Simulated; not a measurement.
## EuO (Fm-3m): phonon inputs changed

Aim: a phonon run on EuO (Fm-3m) at the usual settings, then tests of other inputs against it.

Program: an electronic-structure code. Level of theory: DFT PBEsol+U, scalar-relativistic, plane waves, PAW. Results are calculated unless marked as measured.

### 1. The structure

It takes space group Fm-3m (No. 225, cubic). The conventional cell has a = 5.084 Å, b = 5.084 Å, c = 5.084 Å, α = 90.00°, β = 90.00°, γ = 90.00°. Nearest to Eu lie 6 O at 2.54 Å. Nearest to O lie 6 Eu at 2.54 Å. Farther neighbours and most contacts between anions are not listed.

### 2. Linear response at the zone centre

The cell comes from relaxations at this level that are not shown. The zone centre comes first: it holds the modes that light can see, as far as symmetry allows. No field response is asked, since the mesh shows no gap.

input.yaml reads:

```yaml
crystal:
  lattice:
    - [0.0, 2.5417709283, 2.5417709283]
    - [2.5417709283, 0.0, 2.5417709283]
    - [2.5417709283, 2.5417709283, 0.0]
  atoms:
    - { symbol: Eu, position: [0.0, 0.0, 0.0], spin: 7.4 }
    - { symbol: O, position: [0.5, 0.5, 0.5] }
kpoints:
  mp_grid: { grid: [16, 16, 16] }
hamiltonian:
  xc: pbesol
  hubbard: { sites: [{ species: Eu, l: f, u_eff: 6.0 }] }
scf:
  occupations: { method: gaussian, width: 0.15 }
  convergence: { dr2_threshold: 1.0e-10 }
output:
  eigenvalues: true
  populations: true
magnetization:
  spin_polarized: true
phonons:
  method: dfpt
```

The run is started by

```console
> dft run input.yaml --threads 4 --pin off --max-ram 14336MiB --backend cpu --events-out ev --progress --plain --runs-dir out
```

Numbers of over 12 decimals in the logs are rounded to 6 here.

What it wrote:

```text
Eu: projections on atomic orbitals take those of the free atom [Kr 4d10] 4f7 5s2 5p6 5d0 6s2, of charge +0.00 (hamiltonian.pseudopotentials.projection_atoms); the dataset's partial waves leave at most 1.0e-3 of an orbital's norm unspanned inside its sphere
O: projections on atomic orbitals take those of the free atom [He] 2s2 2p4, of charge +0.00 (hamiltonian.pseudopotentials.projection_atoms); the dataset's partial waves leave at most 1.9e-8 of an orbital's norm unspanned inside its sphere
Engine: dft, x86_64-unknown-linux-gnu
Pseudopotentials: kind: paw
Pseudopotential: Eu, paw, valence charge 17, recommended cutoff 420 eV (normal), Eu.paw
Pseudopotential: O, paw, valence charge 6, recommended cutoff 420 eV (normal), O.paw
Functional definition: PBEsol
  exchange = pbesol_x
  correlation = pbesol_c
Crystal: 2 atoms, lattice volume = 32.843 Å³
Basis set: ecut = 420 eV, 645 PW (Γ), exchange–correlation on 50×50×50 points (8 copies of the dense FFT grid, shifted against one another)
Bands: 22, of which v1, the nominal top of the filled ones, is band 12 counted from 1 (11 counted from 0)
Symmetry: 48 space group operations
Space group: Fm-3m (ITA 225), of the structure as read, at distance tolerance 3.2e-5 Å
Magnetic group: BNS 225.116 (UNI 1618), of the structure as read, at distance tolerance 3.2e-5 Å
k-points: 145 of 4096
Non-local potential: Eu, projectors of the file, l = 0: 3, l = 1: 2, l = 2: 2, l = 3: 3
Non-local potential: O, projectors of the file, l = 0: 2, l = 1: 2, l = 2: 1
PAW form: soft (Blöchl's): semilocal exchange-correlation on the pseudo side does not see the compensation charge
PAW frozen core: Eu, regenerated for the run's functional, and the local potential with it (the file was generated under x = pbe(κ = 0.804, μ = 0.219515), c = pbe(β = 0.066725))
PAW frozen core: O, regenerated for the run's functional, and the local potential with it (the file was generated under x = pbe(κ = 0.804, μ = 0.219515), c = pbe(β = 0.066725))
PAW one-centre angular grid: Eu, 590 points (default); XC on 64 Gauss nodes
PAW one-centre angular grid: O, 110 points (default); XC on 64 Gauss nodes
Initial density: superposition of atomic densities (chi_scale 0.1, normalization cell)
Initial wavefunctions: pseudopotential atomic-orbital guess
Functional: x = pbesol(κ = 0.804, μ = 0.123457), c = pbesol(β = 0.046)
Initial density: handed on by an earlier stage of this run
SCF 1 converged in 9 iterations: F = -9227.999198 eV  dr2 = 1.99e-11
  greatest PAW one-centre occupation: 1.000 electrons in one spin orbital (limit 2), on the Eu atom at site 0 (counted from 0), in its partial waves of l = 0
Bands: 20, of which v1, the nominal top of the filled ones, is band 12 counted from 1 (11 counted from 0)
k-points: 349 of 4096 (irreducible under 8 space group operations, time reversal used)
Initial density: read from a saved state, or passed on in memory by an earlier SCF of this step, an earlier step, the calling program or the single point that the run made first
Stability of the state it starts from, as read at its close in the collinear treatment: not read negative (Ritz values of 1 − χ₀K, real part plus size of imaginary part, from 0.70 to 0.96, by its mixing steps under the symmetry group of the SCF that read it); nothing settles its magnetic order
Starting moments: Σ|m| = 7.4 μB on 1 of 2 sites; this step starts from the density that it was given
iter 1 solved again at ethr=7.28e-9 eV; its pass at ethr=3.10e-3 eV (dr2=1.67e-6 eV) is discarded
SCF iter   1: F=—  HF=-9227.999198 eV  |F-HF|=—  |Δ(HF+E_count)|=         —  Δρ=4.33e-7 (↑4.33e-7 ↓1.72e-7)  dr2=9.07e-11  dr2_m=1.25e-11  M=7.000 μB ∫|m|=7.212 μB  β_m=0.30  ethr=7.28e-9  ⟨swp⟩=4.3  Hψ=114541  notcnv=0
preconditioner: auto → Kerker (q_TF=auto, 2.571 Å⁻¹)  [metal: Δε(μ)=0.104 eV  Ē_g=15.276 eV  σ=0.150 eV  W_gap=0.35  n_scr=14 (ndim 8)  ℏωp=29.7 eV  f_vac=0.000  D(μ)=0.04/eV (n_scr^D=0)]
spin=Collinear: Kerker preconditioning applied to the charge; magnetization (m = ρ↑ − ρ↓) channel mixes plain (no charge-response kernel on spin).
SCF iter   2: F=-9227.999198 eV  HF=-9227.999198 eV  |F-HF|=1.46e-11  |Δ(HF+E_count)|=   7.21e-8  Δρ=2.07e-7 (↑2.06e-7 ↓2.07e-7)  dr2=1.78e-11  dr2_m=7.44e-12  M=7.000 μB ∫|m|=7.212 μB  ethr=1.00e-12  ⟨swp⟩=9.4  Hψ=76428  notcnv=0
SCF 2 converged in 2 iterations: F = -9227.999198 eV  dr2 = 1.78e-11
DFPT response loops at Γ: preconditioner auto → Kerker (q_TF=auto, 2.571 Å⁻¹) (partly filled bands, converged f_vac=0.000); β = 1.00, the filter's whole step (`scf.mixing.beta` (0.30) is not read by the response loops under this deck's `scf.mixing.preconditioner`; to damp them name `kerker` or `kerker_dos`, under which they read `scf.mixing.beta`, and type it under 1.00, their step now; both keys bind the ground state too); Broyden in place of MSR1
SCF converged after 2 iterations
Magnetization: 7.0000 μB (15.0000 up, 8.0000 down)
Absolute magnetization: 7.2117 μB (∫|ρ↑−ρ↓|, with the PAW one-centre terms)
Spin contamination: 0.0150 ħ² per cell (⟨S²⟩ above its minimum at these occupations)
Per-site moments (μB) at R_I (Å): [(6.728196, 1.048481), (-0.090928, 1.048481)]
Free energy (F): -9227.999198 eV
Harris-Foulkes:  -9227.999198 eV  (|F-HF|=1.46e-11)
Internal energy: -9227.998752 eV  (E = F + TS)
E sigma→0 (E₀):  -9227.998975 eV
Entropy (-TS):   -0.000446 eV (-0.223 meV/atom)
Fermi energy:    13.236790 eV
--- Per-component energies (eV) ---
  E_band       = 62.640504
  E_kinetic    = 528.673884
  E_local      = -1923.651148  (includes V_loc(G=0)·N_el)
  E_nonlocal   = 528.404201
  E_hartree    = 755.167324
  E_xc         = -250.325396
  E_vxc        = -297.943261  (∫ρ·V_xc dr)
  E_hubbard    = 0.266450  (on-site DFT+U / exact-exchange correction)
  E_vhub       = -20.329105  (the Hubbard potential's part of the band-sum identity)
  E_paw        = -6441.905959  (= ΣΔE_a)
  E_vpaw       = -262.851282  (= ΣTr[D̂ρ^β])
  E_aug_tail   = 0.002427  (compensation charges beyond the density's cutoff)
  E_ewald      = -2425.252653
  E_core_change = 0.622119  (= ΣΔE_core)
  E_smearing   = -0.000446  (= −TS)
  E_closure    = -0.000000  (closes the sum)
  Σ components = -9227.999198   (vs F -9227.999198, Δ=0.00e0)
--- Band table (eV; the first three rows and the last of 698) ---
  k-point 0 ↑: bands = [... 8 lower, 11.8266, 12.3430, 12.3430, 12.3430, 13.1463, 13.1463, 13.1463, 14.3038, ... 4 higher]
  k-point 1 ↑: bands = [... 8 lower, 11.8323, 12.3275, 12.3275, 12.3435, 13.0526, 13.0911, 13.0911, 14.5413, ... 4 higher]
  k-point 2 ↑: bands = [... 8 lower, 11.8495, 12.2860, 12.2860, 12.3446, 12.8706, 12.9492, 12.9492, 15.1253, ... 4 higher]
  k-point 348 ↓: bands = [... 8 lower, 17.0032, 17.0032, 20.0838, 22.4933, 22.5633, 22.5633, 22.8983, 22.9263, ... 4 higher]
Occupation matrices written to <dir>
--- Phonons (Γ-DFPT): 2 representative perturbations + reference, on 349 of 4096 k-points (Σ response iterations 21) ---
  k mesh reduced under 8 symmetry operations, with k and −k counted as one. Each operation leaves every solved perturbation unchanged. A smaller set is not considered because the run has a Hubbard term
  ASR residual: 1.961e-4 → 0.000e0 eV/Å²; symmetrization residual: 8.067e-8 eV/Å²
  ASR residual per site (eV/Å²): 1.54e-4 1.96e-4
  Γ frequencies (cm⁻¹): 0.00 0.00 0.00 170.38 170.38 170.38
  non-analytic LO–TO correction: not included (Born effective charges unavailable; polar crystals: no LO–TO splitting at Γ)
--- Löwdin populations: 2 sites ---
  site symbol       q [e]    m [muB]
     0     Eu     16.4538     7.1065
     1      O      6.5150    -0.1105
  spilling = 0.001357 (of n_electrons = 23.000000)
```

The job ended after 45 s (4 threads of Intel Xeon Platinum 8559C (Emerald Rapids), shared host; peak memory 1.3 GiB).

Numbers from this step:

* magnetization: 7.000 μB
* absolute magnetization: 7.212 μB
* site moments: 6.728, -0.09093 μB
* volume per atom: 16.42 Å³
* gap on the k-mesh: 0 eV
* sum-rule residual before enforcement: 1.96e-4 eV/Å²
* point group: m-3m
* highest optical mode at the zone centre (no LO-TO term): 170.4 cm⁻¹
* lowest optical zone-centre mode: 170.4 cm⁻¹

Patterns of degenerate modes are one choice out of their space. Modes at Γ, with each element's share of the kinetic energy:

| mode | frequency (cm⁻¹) | symmetry | Eu % | O % |
| --- | --- | --- | --- | --- |
| 1 | 0.0 | acoustic | 90 | 10 |
| 2 | 0.0 | acoustic | 90 | 10 |
| 3 | 0.0 | acoustic | 90 | 10 |
| 4 | 170.4 | T1u | 10 | 90 |
| 5 | 170.4 | T1u | 10 | 90 |
| 6 | 170.4 | T1u | 10 | 90 |

Displacements in mode 5 (170.4 cm⁻¹), the largest set to 1:
```
Eu1  0.00  0.00 -0.11
O2   0.00 -0.02  1.00
```

Before it was imposed, the acoustic sum rule was missed by 2.0e-4 eV/Å². Small misses are needed for a sound result but don't prove that mesh and cutoff are converged. The lowest optical mode is real, 170 cm⁻¹.

### 3. Phonons on a q mesh

Stability and thermal properties need the whole zone. Linear response on a 4×4×4 q mesh gives force constants as far as a supercell of that size would.

input.yaml: that of step 2 with these lines changed.

```diff
@@ -23 +23,8 @@
   method: dfpt
+  qmesh: [4, 4, 4]
+  temperatures: { t_max: 1000, t_step: 50 }
+  qpath:
+    path:
+      - [[0.0, 0.0, 0.0], [0.5, 0.0, 0.5], [0.625, 0.25, 0.625]]
+      - [[0.375, 0.375, 0.75], [0.0, 0.0, 0.0], [0.5, 0.5, 0.5], [0.5, 0.25, 0.75], [0.5, 0.0, 0.5]]
+    npoints: 10
```

What it wrote:

```text
[...]
Crystal: 2 atoms, lattice volume = 32.843 Å³
Basis set: ecut = 420 eV, 645 PW (Γ), exchange–correlation on 50×50×50 points (8 copies of the dense FFT grid, shifted against one another)
Bands: 22, of which v1, the nominal top of the filled ones, is band 12 counted from 1 (11 counted from 0)
Symmetry: 48 space group operations
[...]
k-points: 145 of 4096
[...]
SCF 1 converged in 9 iterations: F = -9227.999198 eV  dr2 = 1.99e-11
[...]
Bands: 20, of which v1, the nominal top of the filled ones, is band 12 counted from 1 (11 counted from 0)
k-points: 349 of 4096 (irreducible under 8 space group operations, time reversal used)
[...]
SCF iter   2: F=-9227.999198 eV  HF=-9227.999198 eV  |F-HF|=1.46e-11  |Δ(HF+E_count)|=   7.21e-8  Δρ=2.07e-7 (↑2.06e-7 ↓2.07e-7)  dr2=1.78e-11  dr2_m=7.44e-12  M=7.000 μB ∫|m|=7.212 μB  ethr=1.00e-12  ⟨swp⟩=9.4  Hψ=76428  notcnv=0
SCF 2 converged in 2 iterations: F = -9227.999198 eV  dr2 = 1.78e-11
[...]
SCF iter   1: F=—  HF=-9227.999198 eV  |F-HF|=—  |Δ(HF+E_count)|=         —  Δρ=1.98e-7 (↑1.98e-7 ↓1.05e-7)  dr2=1.43e-11  dr2_m=4.36e-12  M=7.000 μB ∫|m|=7.212 μB  β_m=0.30  ethr=7.48e-9  ⟨swp⟩=4.3  Hψ=47625  notcnv=0
eigensolver tolerance schedule: the retry pair's looser diagonalisation over-reported the residual by 119964.03 of it (diagonalisation noise at 0.41 of the residual, at the tolerance the schedule requests for it); recorded, not acted on — ethr = c·dr2/N_el stays at c = 1.0e-1
[...]
SCF iter   2: F=-9227.999198 eV  HF=-9227.999198 eV  |F-HF|=2.36e-11  |Δ(HF+E_count)|=   4.77e-8  Δρ=2.48e-7 (↑2.48e-7 ↓2.28e-7)  dr2=2.84e-11  dr2_m=8.46e-12  M=7.000 μB ∫|m|=7.212 μB  ethr=1.00e-12  ⟨swp⟩=6.0  Hψ=20524  notcnv=0
SCF 3 converged in 2 iterations: F = -9227.999198 eV  dr2 = 2.84e-11
phonons: the bands overlap, so this run is a metal and interpolates without the dipole-dipole term. If the crystal is really an insulator or semiconductor, its LO-TO splitting is missing
[...]
NSCF: frozen V_eff on 145 k-points
[...]
DFPT response loops at q = (0, 0, 0.25) (fractional): preconditioner auto → Kerker (q_TF=auto, 2.571 Å⁻¹) (partly filled bands, converged f_vac=0.000); β = 1.00, the filter's whole step (`scf.mixing.beta` (0.30) is not read by the response loops under this deck's `scf.mixing.preconditioner`; to damp them name `kerker` or `kerker_dos`, under which they read `scf.mixing.beta`, and type it under 1.00, their step now; both keys bind the ground state too); Anderson in place of MSR1
[...]
SCF converged after 2 iterations
Magnetization: 7.0000 μB (15.0000 up, 8.0000 down)
Absolute magnetization: 7.2117 μB (∫|ρ↑−ρ↓|, with the PAW one-centre terms)
[...]
Per-site moments (μB) at R_I (Å): [(6.728196, 1.048481), (-0.090928, 1.048481)]
Free energy (F): -9227.999198 eV
[...]
Internal energy: -9227.998752 eV  (E = F + TS)
E sigma→0 (E₀):  -9227.998975 eV
Entropy (-TS):   -0.000446 eV (-0.223 meV/atom)
Fermi energy:    13.236790 eV
[...]
--- Band table (eV; the first three rows and the last of 698) ---
  k-point 0 ↑: bands = [... 8 lower, 11.8266, 12.3430, 12.3430, 12.3430, 13.1463, 13.1463, 13.1463, 14.3038, ... 4 higher]
  k-point 1 ↑: bands = [... 8 lower, 11.8323, 12.3275, 12.3275, 12.3435, 13.0526, 13.0911, 13.0911, 14.5413, ... 4 higher]
  k-point 2 ↑: bands = [... 8 lower, 11.8495, 12.2860, 12.2860, 12.3446, 12.8706, 12.9492, 12.9492, 15.1253, ... 4 higher]
  k-point 348 ↓: bands = [... 8 lower, 17.0032, 17.0032, 20.0838, 22.4933, 22.5633, 22.5633, 22.8983, 22.9263, ... 4 higher]
Occupation matrices written to <dir>
[...]
ASR residual: 1.961e-4 → 0.000e0 eV/Å²; symmetrization residual: 8.067e-8 eV/Å²
  ASR residual per site (eV/Å²): 1.54e-4 1.96e-4
  Γ frequencies (cm⁻¹): 0.00 0.00 0.00 170.38 170.38 170.38
--- Phonons (arbitrary-q DFPT): 8 irreducible q on the 4×4×4 mesh ---
  q = [0.0000, 0.0000, 0.0000] (star 1, of the zone-centre solve; hermiticity 1.04e-7, symmetrization 1.56e-12): 0.00 0.00 0.00 170.38 170.38 170.38
  q = [0.0000, 0.0000, 0.2500] (star 8, 2 solved perturbations in 2176 linear systems a pass and spin channel, the states on 816 of 4096 k-point pairs; hermiticity 2.76e-10, symmetrization 1.41e-12): 60.21 60.21 117.03 242.44 242.44 387.33
[...]
sum rule: each row above includes the acoustic sum rule's correction from the zone centre's row sums; it moved no ω² by more than (1.83 cm⁻¹)²
  mesh force constants: q→R imaginary residual 9.01e-19; ASR residual 1.961e-4 → 0.000e0 eV/Å²; symmetrization residual 1.776e-15 eV/Å²
  interpolated dispersion: 62 rows × 6 modes
  density of states and harmonic sums: on the 24×24×24 q-mesh, interpolated from the force constants of a 4×4×4 supercell (no non-analytic term)
  largest difference from the sums on the solved wave vectors: F 1.17e-2 eV, S 1.57e-5 and C_V 4.02e-6 eV/K
  zero-point energy: 0.072223 eV/cell   skipped modes (ω ≤ 0): 3   left out of the sums: 3.62e-5 of the cell's modes: C_V's classical limit lies that fraction below 3 k_B per atom; for a crystal, a wire or a layer, F and S can be off by more, and a phonons.interpolated_qmesh denser along its periods is the remedy for the sampling
--- Löwdin populations: 2 sites ---
  site symbol       q [e]    m [muB]
     0     Eu     16.4538     7.1065
     1      O      6.5150    -0.1105
  spilling = 0.001357 (of n_electrons = 23.000000)
```

The job ended after 12 min (4 threads; peak memory 11 GiB).

This step gave:

```
lowest frequency on the path                            : 0 cm⁻¹
highest frequency on the path or at a solved wavevector : 412.2 cm⁻¹
mean frequency                                          : 194.2 cm⁻¹
Debye temperature (second moment)                       : 406 K
logarithmic mean frequency                              : 166.8 cm⁻¹
lowest mode on the q mesh (acoustic modes at Γ apart)   : 60.21 cm⁻¹
zero-point energy per atom                              : 36.11 meV
heat capacity at 300 K                                  : 22.87 J/(mol atoms K)
vibrational entropy at 300 K                            : 31.60 J/(mol atoms K)
```

Frequencies (cm⁻¹) solved at each irreducible wavevector; negative means imaginary. Frequencies by wavevector, by row:

| q in reciprocal lattice units | star | mode 1 | mode 2 | mode 3 | mode 4 | mode 5 | mode 6 |
| --- | --- | --- | --- | --- | --- | --- | --- |
| 0 0 0 | 1 | 0 | 0 | 0 | 170.4 | 170.4 | 170.4 |
| 0 0 0.25 | 8 | 60.2 | 60.2 | 117 | 242.4 | 242.4 | 387.3 |
| 0 0 -0.5 | 4 | 77.3 | 77.3 | 168.6 | 288.8 | 288.8 | 400.5 |
| 0 0.25 0.25 | 6 | 69.8 | 69.8 | 120.4 | 204.6 | 204.6 | 361 |
| 0 0.25 -0.5 | 24 | 88.2 | 103.9 | 146 | 252.5 | 272.4 | 338.4 |
| 0 0.25 -0.25 | 12 | 77.4 | 101.4 | 144.1 | 243.6 | 282.9 | 373.9 |
| 0 -0.5 -0.5 | 3 | 96.1 | 96.1 | 142.6 | 203.2 | 203.2 | 273.7 |
| 0.25 -0.5 -0.25 | 6 | 112.9 | 123.1 | 123.1 | 255.2 | 255.2 | 311.3 |

Symmetry leaves 8 wavevectors to solve. The lowest mode among them, the acoustic zeros apart, lies at q = (0, 0, 0.25) and is real, 60.2 cm⁻¹.

### 4. Test: a smaller cell

The change under test: a smaller cell. A smaller cell should stiffen most modes. Against the base run the input also has a 2×2×2 q mesh and a cap on SCF iterations.

input.yaml, the sections that differ from step 3:

```yaml
crystal:
  lattice:
    - [0.0, 2.4146823819, 2.4146823819]
    - [2.4146823819, 0.0, 2.4146823819]
    - [2.4146823819, 2.4146823819, 0.0]
  atoms:
    - { symbol: Eu, position: [0.0, 0.0, 0.0], spin: 7.4 }
    - { symbol: O, position: [0.5, 0.5, 0.5] }
scf:
  occupations: { method: gaussian, width: 0.15 }
  convergence: { dr2_threshold: 1.0e-10 }
  max_iter: 80
phonons:
  method: dfpt
  qmesh: [2, 2, 2]
  temperatures: { t_max: 1000, t_step: 50 }
  qpath:
    path:
      - [[0.0, 0.0, 0.0], [0.5, 0.0, 0.5], [0.625, 0.25, 0.625]]
      - [[0.375, 0.375, 0.75], [0.0, 0.0, 0.0], [0.5, 0.5, 0.5], [0.5, 0.25, 0.75], [0.5, 0.0, 0.5]]
    npoints: 10
# kpoints, hamiltonian, output, magnetization: as in step 3
```

What it wrote:

```text
[...]
Crystal: 2 atoms, lattice volume = 28.159 Å³
Basis set: ecut = 420 eV, 537 PW (Γ), exchange–correlation on 48×48×48 points (8 copies of the dense FFT grid, shifted against one another)
Bands: 22, of which v1, the nominal top of the filled ones, is band 12 counted from 1 (11 counted from 0)
Symmetry: 48 space group operations
[...]
k-points: 145 of 4096
[...]
SCF 1 converged in 9 iterations: F = -9227.731724 eV  dr2 = 4.23e-11
[...]
Bands: 20, of which v1, the nominal top of the filled ones, is band 12 counted from 1 (11 counted from 0)
k-points: 349 of 4096 (irreducible under 8 space group operations, time reversal used)
[...]
SCF iter   2: F=-9227.731724 eV  HF=-9227.731724 eV  |F-HF|=1.82e-11  |Δ(HF+E_count)|=   4.03e-8  Δρ=4.76e-7 (↑4.76e-7 ↓3.09e-7)  dr2=8.15e-11  dr2_m=1.71e-11  M=7.000 μB ∫|m|=7.234 μB  ethr=1.00e-12  ⟨swp⟩=6.2  Hψ=79645  notcnv=0
SCF 2 converged in 2 iterations: F = -9227.731724 eV  dr2 = 8.15e-11
[...]
SCF iter   2: F=-9227.731724 eV  HF=-9227.731724 eV  |F-HF|=4.18e-11  |Δ(HF+E_count)|=   2.29e-8  Δρ=4.91e-7 (↑4.91e-7 ↓2.90e-7)  dr2=8.40e-11  dr2_m=1.75e-11  M=7.000 μB ∫|m|=7.234 μB  ethr=1.00e-12  ⟨swp⟩=5.8  Hψ=20000  notcnv=0
SCF 3 converged in 2 iterations: F = -9227.731724 eV  dr2 = 8.40e-11
[...]
SCF converged after 2 iterations
Magnetization: 7.0000 μB (15.0000 up, 8.0000 down)
Absolute magnetization: 7.2339 μB (∫|ρ↑−ρ↓|, with the PAW one-centre terms)
[...]
Per-site moments (μB) at R_I (Å): [(6.630973, 0.996056), (-0.098440, 0.996056)]
Free energy (F): -9227.731724 eV
[...]
Internal energy: -9227.729648 eV  (E = F + TS)
E sigma→0 (E₀):  -9227.730686 eV
Entropy (-TS):   -0.002076 eV (-1.038 meV/atom)
Fermi energy:    16.034725 eV
[...]
--- Band table (eV; the first three rows and the last of 698) ---
  k-point 0 ↑: bands = [... 8 lower, 14.4095, 15.1101, 15.1101, 15.1101, 16.1017, 16.1017, 16.1017, 17.8019, ... 4 higher]
  k-point 1 ↑: bands = [... 8 lower, 14.4142, 15.0872, 15.0872, 15.1107, 15.9981, 16.0269, 16.0269, 18.0472, ... 4 higher]
  k-point 2 ↑: bands = [... 8 lower, 14.4300, 15.0274, 15.0274, 15.1122, 15.7796, 15.8422, 15.8422, 18.6761, ... 4 higher]
  k-point 348 ↓: bands = [... 8 lower, 19.7424, 19.7424, 23.7462, 25.2363, 25.2363, 25.3498, 25.6088, 25.6486, ... 4 higher]
Occupation matrices written to <dir>
[...]
ASR residual: 3.490e-4 → 0.000e0 eV/Å²; symmetrization residual: 1.214e-6 eV/Å²
  ASR residual per site (eV/Å²): 3.49e-4 2.76e-4
  Γ frequencies (cm⁻¹): 0.00 0.00 0.00 281.94 281.94 281.94
--- Phonons (arbitrary-q DFPT): 3 irreducible q on the 2×2×2 mesh ---
[...]
interpolated dispersion: 62 rows × 6 modes
[...]
--- Löwdin populations: 2 sites ---
  site symbol       q [e]    m [muB]
     0     Eu     16.5536     7.1207
     1      O      6.4215    -0.1243
  spilling = 0.001080 (of n_electrons = 23.000000)
```

Wall time 1.9 min (4 threads); peak memory 2.9 GiB; 6.1 min of CPU time.

The run finished. A setting was moved off its sound value on purpose, so it serves as a test and not as the result.

The fault put into the input: a cell 5 % too short on each side.

(Part 1 of 2 ends here.)

[Logs are printed without paths, hosts, clocks, repeated set-up lines and the standing remarks that a program may print on its own settings, such as how far it seeks lower states.]

[Hosts, paths, dates, database ids (printed as entryN), source tags and the programs' standing remarks are cut or masked in the printed files.]
